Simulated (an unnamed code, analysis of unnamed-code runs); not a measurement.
# Charge state −1 of Na_Zn in ZnS (F-43m)

One charge state (−1) of a substitutional impurity in ZnS (F-43m), run in a cell of 64 host atoms with 1 Zn taken out and 1 Na put in.

Calculated with the unnamed code; plane-wave PAW DFT, PBE; relaxation and single points of a defect supercell at fixed charge in a uniform background.

### Step 1. The starting structure

The cell holds 64 atoms: 31 Zn, 32 S and 1 Na. Its edges and angles: a = 10.887 Å, b = 10.887 Å, c = 10.887 Å, α = 90.0°, β = 90.0°, γ = 90.0°. It derives from ZnS (space group F-43m). Nearest the centre at fractional (0.500, 0.500, 0.500): Na57 at 0.00 Å, S31 at 2.36 Å, S53 at 2.36 Å, S8 at 2.36 Å, S46 at 2.36 Å, Zn50 at 3.85 Å, Zn28 at 3.85 Å, Zn12 at 3.85 Å. The cell carries charge −1.

As a file:

```xyz
64
Lattice="10.8871 0.0000 0.0000 0.0000 0.0000 -10.8871 0.0000 10.8871 0.0000" Properties=species:S:1:pos:R:3 pbc="T T T"
Zn    0.0000    0.0000    0.0000
Zn    0.0000    2.7218   -2.7218
Zn    2.7218    2.7218    0.0000
Zn    2.7218    0.0000   -2.7218
S     1.3609    4.0826   -1.3609
S     1.3609    1.3609   -4.0826
S     4.0826    1.3609   -1.3609
S     4.0826    4.0826   -4.0826
Zn    0.0000    5.4435    0.0000
Zn    0.0000    8.1653   -2.7218
Zn    2.7218    8.1653    0.0000
Zn    2.7218    5.4435   -2.7218
S     1.3609    9.5262   -1.3609
S     1.3609    6.8044   -4.0826
S     4.0826    6.8044   -1.3609
S     4.0826    9.5262   -4.0826
Zn    0.0000    0.0000   -5.4435
Zn    0.0000    2.7218   -8.1653
Zn    2.7218    2.7218   -5.4435
Zn    2.7218    0.0000   -8.1653
S     1.3609    4.0826   -6.8044
S     1.3609    1.3609   -9.5262
S     4.0826    1.3609   -6.8044
S     4.0826    4.0826   -9.5262
Zn    0.0000    5.4435   -5.4435
Zn    0.0000    8.1653   -8.1653
Zn    2.7218    8.1653   -5.4435
Zn    2.7218    5.4435   -8.1653
S     1.3609    9.5262   -6.8044
S     1.3609    6.8044   -9.5262
S     4.0826    6.8044   -6.8044
S     4.0826    9.5262   -9.5262
Zn    5.4435    0.0000    0.0000
Zn    5.4435    2.7218   -2.7218
Zn    8.1653    2.7218    0.0000
Zn    8.1653    0.0000   -2.7218
S     6.8044    4.0826   -1.3609
S     6.8044    1.3609   -4.0826
S     9.5262    1.3609   -1.3609
S     9.5262    4.0826   -4.0826
Zn    5.4435    5.4435    0.0000
Zn    5.4435    8.1653   -2.7218
Zn    8.1653    8.1653    0.0000
Zn    8.1653    5.4435   -2.7218
S     6.8044    9.5262   -1.3609
S     6.8044    6.8044   -4.0826
S     9.5262    6.8044   -1.3609
S     9.5262    9.5262   -4.0826
Zn    5.4435    0.0000   -5.4435
Zn    5.4435    2.7218   -8.1653
Zn    8.1653    2.7218   -5.4435
Zn    8.1653    0.0000   -8.1653
S     6.8044    4.0826   -6.8044
S     6.8044    1.3609   -9.5262
S     9.5262    1.3609   -6.8044
S     9.5262    4.0826   -9.5262
Na    5.4435    5.4435   -5.4435
Zn    5.4435    8.1653   -8.1653
Zn    8.1653    8.1653   -5.4435
Zn    8.1653    5.4435   -8.1653
S     6.8044    9.5262   -6.8044
S     6.8044    6.8044   -9.5262
S     9.5262    6.8044   -6.8044
S     9.5262    9.5262   -9.5262
```

Known beforehand: the electronic dielectric constant, 5.95, and the static one, 9.38, from a response run on this crystal (DFPT, PBE) at that run's own cell.

The cell's shortest repeat is 10.9 Å.

### Step 2. Relaxation, PBE

Random displacements of about 0.05 Å break the site symmetry at the start, so that the relaxation can reach a distorted minimum if there is one. Forces are taken at the zone centre alone. The cell holds 1 electron more than the neutral one, with a uniform background that keeps it neutral on the whole.

qm1.relax_smeared/input.yaml

```yaml
crystal:
  lattice:
    - [5.44352642, 0.0, 0.0]
    - [0.0, 0.0, -5.44352642]
    - [0.0, 5.44352642, 0.0]
  atoms:
    - { symbol: Zn, position: [0.0, 0.0, 0.0] }
    - { symbol: Zn, position: [0.0, 0.5, 0.5] }
    - { symbol: Zn, position: [0.5, 0.0, 0.5] }
    - { symbol: Zn, position: [0.5, 0.5, 0.0] }
    - { symbol: S, position: [0.25, 0.25, 0.75] }
    - { symbol: S, position: [0.25, 0.75, 0.25] }
    - { symbol: S, position: [0.75, 0.25, 0.25] }
    - { symbol: S, position: [0.75, 0.75, 0.75] }
  supercell: [2, 2, 2]
  defects: [{ substitution: { at: 56, symbol: Na } }]
total_charge: -1
basis:
  ecutwfc: 420
  xc_grid: 2
hamiltonian:
  xc: pbe
kpoints:
  mp_grid: { grid: [1, 1, 1] }
scf:
  occupations: { method: fermi_dirac, width: 0.01 }
  max_iter: 100
output:
  forces: true
  charged_corrections: { epsilon: 5.95, static_epsilon: 9.38 }
relax:
  f_tol: 0.01
  max_steps: 80
  random_displacement: { amplitude: 0.05, seed: 1722 }
checkpoint:
  write: "../qm1.relax_smeared.run"
  compress: false
  write_wavefunctions: true
  write_every: 100000
```

The run is started by

```console
$ dft run input.yaml --threads 4 --pin off --max-ram 14131MiB --backend cpu --events-out ev --progress --plain --runs-dir out
```

Numbers of over 12 decimals in the logs are rounded to 6 here.

Log:

```text
[... repeated set-up lines and file paths are left out, and long positions are rounded to six places ...]
Engine: dft, aarch64-unknown-linux-gnu
Pseudopotentials: kind: paw
Pseudopotential: Zn, paw, valence charge 12, recommended cutoff 420 eV (normal), Zn.paw
Pseudopotential: S, paw, valence charge 6, recommended cutoff 420 eV (normal), S.paw
Pseudopotential: Na, paw, valence charge 9, recommended cutoff 420 eV (normal), Na.paw
Functional definition: PBE
  parameter kappa = 0.804
  parameter beta = 0.066725
  exchange = pbe_x(kappa = kappa, mu = beta*pi^2/3)
  correlation = pbe_c(beta = beta)
Crystal: 64 atoms, lattice volume = 1290.420 Å³
Basis set: ecut = 420 eV, 25269 PW (Γ), exchange–correlation on 150×150×150 points (8 copies of the dense FFT grid, shifted against one another)
Bands: 351, of which v1, the nominal top of the filled ones, is band 287 counted from 1 (286 counted from 0)
Symmetry: 1 space group operations
k-points: 1
Non-local potential: Zn, projectors of the file, l = 0: 2, l = 1: 2, l = 2: 3, l = 3: 1
Non-local potential: S, projectors of the file, l = 0: 2, l = 1: 2, l = 2: 2
Non-local potential: Na, projectors of the file, l = 0: 3, l = 1: 2, l = 2: 1
PAW form: soft (Blöchl's): semilocal exchange-correlation on the pseudo side does not see the compensation charge
PAW one-centre angular grid: Zn, 590 points (default); XC on 64 Gauss nodes
PAW one-centre angular grid: S, 110 points (default); XC on 64 Gauss nodes
PAW one-centre angular grid: Na, 110 points (default); XC on 64 Gauss nodes
Initial density: superposition of atomic densities (neutral atoms scaled as one to the charged cell's electrons: chi_scale 0, normalization atom), corrected by the library's trained network
Initial wavefunctions: pseudopotential atomic-orbital guess
Functional: x = pbe(κ = 0.804, μ = 0.219515), c = pbe(β = 0.066725)
SCF iter   1: F=—  HF=-133285.633285 eV  |F-HF|=—  |Δ(HF+E_count)|=         —  Δρ=7.61e-3  dr2=5.35e-1  ethr=1.77e-3  ⟨swp⟩=6.0  Hψ=1496  notcnv=0  defer=22
preconditioner: auto → Resta (q_TF=auto, 2.384 Å⁻¹)  ε∞=6.4  [insulator: Δε(μ)=1.977 eV  Ē_g=10.658 eV  σ=0.010 eV  W_gap=1.00  n_scr=304 (ndim 8)  ℏωp=24.7 eV  f_vac=0.032  D(μ)=0.00/eV (n_scr^D=0)  ε∞_Penn≈6.4]
SCF iter   2: F=—  HF=-133285.471871 eV  |F-HF|=—  |Δ(HF+E_count)|=   1.61e-1  Δρ=9.58e-4  dr2=1.07e-2  ethr=9.33e-5  ⟨swp⟩=3.0  Hψ=667  notcnv=0  defer=56
SCF iter   3: F=—  HF=-133285.444812 eV  |F-HF|=—  |Δ(HF+E_count)|=   2.71e-2  Δρ=1.07e-3  dr2=1.77e-2  ethr=1.87e-6  ⟨swp⟩=2.0  Hψ=589  notcnv=0  defer=56
SCF iter   4: F=—  HF=-133285.441403 eV  |F-HF|=—  |Δ(HF+E_count)|=   3.41e-3  Δρ=2.65e-4  dr2=1.67e-3  ethr=1.87e-6  ⟨swp⟩=2.0  Hψ=554  notcnv=0  defer=56
SCF iter   5: F=—  HF=-133285.442007 eV  |F-HF|=—  |Δ(HF+E_count)|=   6.03e-4  Δρ=1.07e-4  dr2=1.76e-4  ethr=2.91e-7  ⟨swp⟩=2.0  Hψ=582  notcnv=0  defer=56
SCF iter   6: F=—  HF=-133285.442045 eV  |F-HF|=—  |Δ(HF+E_count)|=   3.80e-5  Δρ=5.94e-5  dr2=3.74e-5  ethr=3.07e-8  ⟨swp⟩=2.0  Hψ=582  notcnv=0  defer=56
SCF iter   7: F=—  HF=-133285.442031 eV  |F-HF|=—  |Δ(HF+E_count)|=   1.40e-5  Δρ=1.86e-5  dr2=7.84e-6  ethr=6.52e-9  ⟨swp⟩=2.0  Hψ=546  notcnv=0  defer=56
SCF iter   8: F=-133285.442037 eV  HF=-133285.442037 eV  |F-HF|=2.41e-7  |Δ(HF+E_count)|=   5.76e-6  Δρ=6.35e-6  dr2=6.71e-7  ethr=4.36e-10  ⟨swp⟩=4.0  Hψ=1180  notcnv=0
SCF 1 converged in 8 iterations: F = -133285.442037 eV  dr2 = 6.71e-7
  greatest PAW one-centre occupation: 1.000 electrons in one spin orbital (limit 2), on the Na atom at site 56 (counted from 0), in its partial waves of l = 0
relax step   1: F+E_penalty+E_count = -133285.44203680 eV  Δ(F+E_penalty+E_count) = +0.000e0 eV  max|allowed force component| = 1.444e0 eV/Å  Δτ_max = 0.0000 Å  (8 SCF iters, dr2 threshold 2.50e-6 eV, accepted)
[... the SCF cycles and remarks between the steps are left out from here to the last step ...]
relax step   2: F+E_penalty+E_count = -133286.39159766 eV  Δ(F+E_penalty+E_count) = -9.496e-1 eV  max|allowed force component| = 5.853e-1 eV/Å  Δτ_max = 0.1329 Å  (5 SCF iters, dr2 threshold 1.00e-4 eV, accepted)
relax step   3: F+E_penalty+E_count = -133286.67358010 eV  Δ(F+E_penalty+E_count) = -2.820e-1 eV  max|allowed force component| = 3.920e-2 eV/Å  Δτ_max = 0.1091 Å  (6 SCF iters, dr2 threshold 2.14e-5 eV, accepted)
SCF iter   1: F=—  HF=-133286.677060 eV  |F-HF|=—  |Δ(HF+E_count)|=         —  Δρ=4.85e-4  dr2=1.58e-3  ethr=2.93e-6  ⟨swp⟩=6.0  Hψ=1060  notcnv=0  defer=56
SCF iter   2: F=—  HF=-133286.676765 eV  |F-HF|=—  |Δ(HF+E_count)|=   2.96e-4  Δρ=2.49e-4  dr2=4.33e-4  ethr=2.76e-7  ⟨swp⟩=2.0  Hψ=406  notcnv=0  defer=56
SCF iter   3: F=—  HF=-133286.676698 eV  |F-HF|=—  |Δ(HF+E_count)|=   6.70e-5  Δρ=5.70e-5  dr2=3.62e-5  ethr=7.54e-8  ⟨swp⟩=2.0  Hψ=581  notcnv=0  defer=56
SCF iter   4: F=—  HF=-133286.676432 eV  |F-HF|=—  |Δ(HF+E_count)|=   2.66e-4  Δρ=3.45e-5  dr2=1.36e-5  ethr=6.31e-9  ⟨swp⟩=2.0  Hψ=546  notcnv=0  defer=56
SCF iter   5: F=—  HF=-133286.676428 eV  |F-HF|=—  |Δ(HF+E_count)|=   3.98e-6  Δρ=1.45e-5  dr2=2.96e-6  ethr=2.37e-9  ⟨swp⟩=2.0  Hψ=546  notcnv=0  defer=56
SCF iter   6: F=—  HF=-133286.676428 eV  |F-HF|=—  |Δ(HF+E_count)|=   5.07e-7  Δρ=3.85e-6  dr2=3.01e-7  ethr=5.16e-10  ⟨swp⟩=2.0  Hψ=581  notcnv=0  defer=56
SCF iter   7: F=-133286.676428 eV  HF=-133286.676428 eV  |F-HF|=6.20e-8  |Δ(HF+E_count)|=   3.39e-8  Δρ=2.07e-6  dr2=4.12e-8  ethr=1.74e-11  ⟨swp⟩=4.0  Hψ=1182  notcnv=0
SCF 4 converged in 7 iterations: F = -133286.676428 eV  dr2 = 4.12e-8
relax step   4: F+E_penalty+E_count = -133286.67642753 eV  Δ(F+E_penalty+E_count) = -2.847e-3 eV  max|allowed force component| = 2.358e-3 eV/Å  Δτ_max = 0.0118 Å  (7 SCF iters, accepted)
NSCF: frozen V_eff on 1 k-points
the band table was solved once a step of the walk had ended and its energy, with any forces and stress, was formed, with the checks that follow a solve (1367 applications of the Hamiltonian). They found nothing against the state; [...]
SCF converged after 7 iterations
Free energy (F): -133286.676428 eV
Harris-Foulkes:  -133286.676428 eV  (|F-HF|=6.20e-8)
Internal energy: -133286.676428 eV  (E = F + TS)
E sigma→0 (E₀):  -133286.676428 eV
Fermi energy:    6.532419 eV
--- Per-component energies (eV) ---
  E_band       = -165.553194
  E_kinetic    = 7628.361529
  E_local      = -65415.362240  (includes V_loc(G=0)·N_el)
  E_nonlocal   = 20077.121795
  E_hartree    = 27273.960650
  E_xc         = -7408.829823
  E_vxc        = -4471.627007  (∫ρ·V_xc dr)
  E_paw        = -76156.796423  (= ΣΔE_a)
  E_vpaw       = -12531.991093  (= ΣTr[D̂ρ^β])
  E_aug_tail   = -0.010872  (compensation charges beyond the density's cutoff)
  E_ewald      = -39285.121042
  E_smearing   = -0.000000  (= −TS)
  E_closure    = -0.000000  (closes the sum)
  E_deformation_potential = -11.579699  (in the stress; not in F)
  Σ components = -133286.676428   (vs F -133286.676428, Δ=0.00e0)
--- Forces (eV/Å), atoms counted from 1 ---
  atom   1  Zn    -0.00059489    -0.00074793     0.00051358
  atom   2  Zn    -0.00062677     0.00132449    -0.00235724
  [... 5 atoms left out ...]
  atom   8  S      0.00061619     0.00049538    -0.00076774
  [... 3 atoms left out ...]
  atom  12  Zn    -0.00058128     0.00005489    -0.00120655
  [... 6 atoms left out ...]
  atom  19  Zn     0.00100899     0.00112179    -0.00115094
  [... 11 atoms left out ...]
  atom  31  S      0.00146989    -0.00016211    -0.00054905
  [... 2 atoms left out ...]
  atom  34  Zn     0.00118437     0.00036108    -0.00104548
  [... 7 atoms left out ...]
  atom  42  Zn     0.00041695    -0.00035170    -0.00105999
  [... 1 atom left out ...]
  atom  44  Zn    -0.00033227    -0.00001871    -0.00194391
  [... 1 atom left out ...]
  atom  46  S     -0.00030184    -0.00155162     0.00028374
  [... 6 atoms left out ...]
  atom  53  S     -0.00180072     0.00120494     0.00086833
  [... 3 atoms left out ...]
  atom  57  Na    -0.00195506     0.00147710     0.00075529
  [... 7 atoms left out ...]
  max |Σ_I F_I| component: 3.76e-5 eV/Å
--- Charged-cell corrections in eV (Makov–Payne, q = -1.000 e, ε = 9.380) ---
  F (periodic)     = -133286.676428  (uncorrected; the corrections below are reported, never added to it)
  E_corr1          = +0.200038  (monopole, q²α_M/2εL)
  F Makov-Payne    = -133286.476389  (F + E_corr1; no measured alignment; for a localised charge, not one spread in a band: unchecked)
  no potential alignment in this run, which stands beside a crystal: run the host's input off dft write-host-input, and read the two finished runs by dft place-levels (neither reads a slab, a wire or a sheet, whose cell leaves a vacuum)
--- Band table (eV) ---
  k-point 0: bands = ["-44.2788", "-16.2229", "-16.2228", "-16.2226", [... 343 left out ...] "12.1700", "12.3311", "12.3312", "12.3312"]
--- Relaxed structure (4 steps of the walk, 4 accepted, 0 SCFs on fresh bases) ---
  F+E_penalty+E_count = -133286.67642753 eV   max|allowed force component| = 2.358e-3 eV/Å
  atoms:
    - { symbol: Zn, position: [0.000160, -0.000331, -0.000199] }
    - { symbol: Zn, position: [-1.2165522777785115e-5, 0.249746, 0.249891] }
    [... 5 atoms left out ...]
    - { symbol: S, position: [0.363634, 0.363165, 0.363256] }
    [... 3 atoms left out ...]
    - { symbol: Zn, position: [0.248583, 0.248073, 0.497465] }
    [... 6 atoms left out ...]
    - { symbol: Zn, position: [0.248490, 0.497283, 0.248131] }
    [... 11 atoms left out ...]
    - { symbol: S, position: [0.363658, 0.636108, 0.636185] }
    [... 2 atoms left out ...]
    - { symbol: Zn, position: [0.497743, 0.248020, 0.248143] }
    [... 7 atoms left out ...]
    - { symbol: Zn, position: [0.502467, 0.248079, 0.751399] }
    [... 1 atom left out ...]
    - { symbol: Zn, position: [0.751757, 0.248022, 0.502161] }
    [... 1 atom left out ...]
    - { symbol: S, position: [0.636654, 0.363163, 0.636311] }
    [... 6 atoms left out ...]
    - { symbol: S, position: [0.636835, 0.636348, 0.363092] }
    [... 3 atoms left out ...]
    - { symbol: Na, position: [0.500380, 0.499766, 0.499562] }
    [... 7 atoms left out ...]
```

The job ended after 40 s (4 threads of Arm Neoverse V2, shared host; peak memory 1.6 GiB).

The steps of the relaxation:

| step | energy less that of the first step (eV) | largest force component (eV/Å) |
| --- | --- | --- |
| 1 | 0.0000 | 1.4444 |
| 2 | -0.9496 | 0.5853 |
| 3 | -1.2315 | 0.0392 |
| 4 | -1.2344 | 0.0024 |

The atoms that moved most (Å, from the sites as typed, ahead of the random displacement, the mean shift of all atoms taken out):

| atom | dx | dy | dz | length |
| --- | --- | --- | --- | --- |
| S53 | 0.127 | -0.127 | -0.127 | 0.220 |
| S46 | 0.125 | 0.126 | 0.125 | 0.217 |
| S8 | -0.125 | -0.125 | 0.125 | 0.217 |
| S31 | -0.125 | 0.124 | -0.124 | 0.216 |
| Zn34 | -0.026 | -0.018 | 0.018 | 0.036 |
| Zn19 | -0.018 | -0.018 | 0.026 | 0.036 |
| Zn44 | 0.017 | 0.026 | 0.018 | 0.036 |
| Zn60 | 0.018 | -0.025 | -0.018 | 0.036 |

The largest force component ends at 0.0024 eV/Å, within the tolerance of 0.01 eV/Å. The energy fell by 1.23 eV, counted from the randomly displaced start.

Neighbours of Na57 at the end:

| atom | distance (Å) |
| --- | --- |
| S53 | 2.574 |
| S46 | 2.575 |
| S8 | 2.575 |
| S31 | 2.575 |
| Zn51 | 3.872 |
| Zn50 | 3.872 |
| Zn60 | 3.873 |
| Zn44 | 3.873 |
| Zn34 | 3.874 |
| Zn59 | 3.874 |
| Zn58 | 3.875 |
| Zn19 | 3.875 |
| Zn28 | 3.875 |
| Zn12 | 3.876 |
| Zn42 | 3.876 |
| Zn27 | 3.877 |

[end of part 1 of 2]

[Logs are printed without paths, hosts, clocks, repeated set-up lines and the standing remarks that a program may print on its own settings, such as how far it seeks lower states.]

[Hosts, paths, dates, database ids (printed as entryN), source tags and the programs' standing remarks are cut or masked in the printed files.]

[A defect's name tells the site on which it was built; relaxed atoms can leave that site.]

[For some hosts the program warned that the k-mesh of the response run may be too coarse for force constants and the static dielectric constant; such warnings are not shown here.]
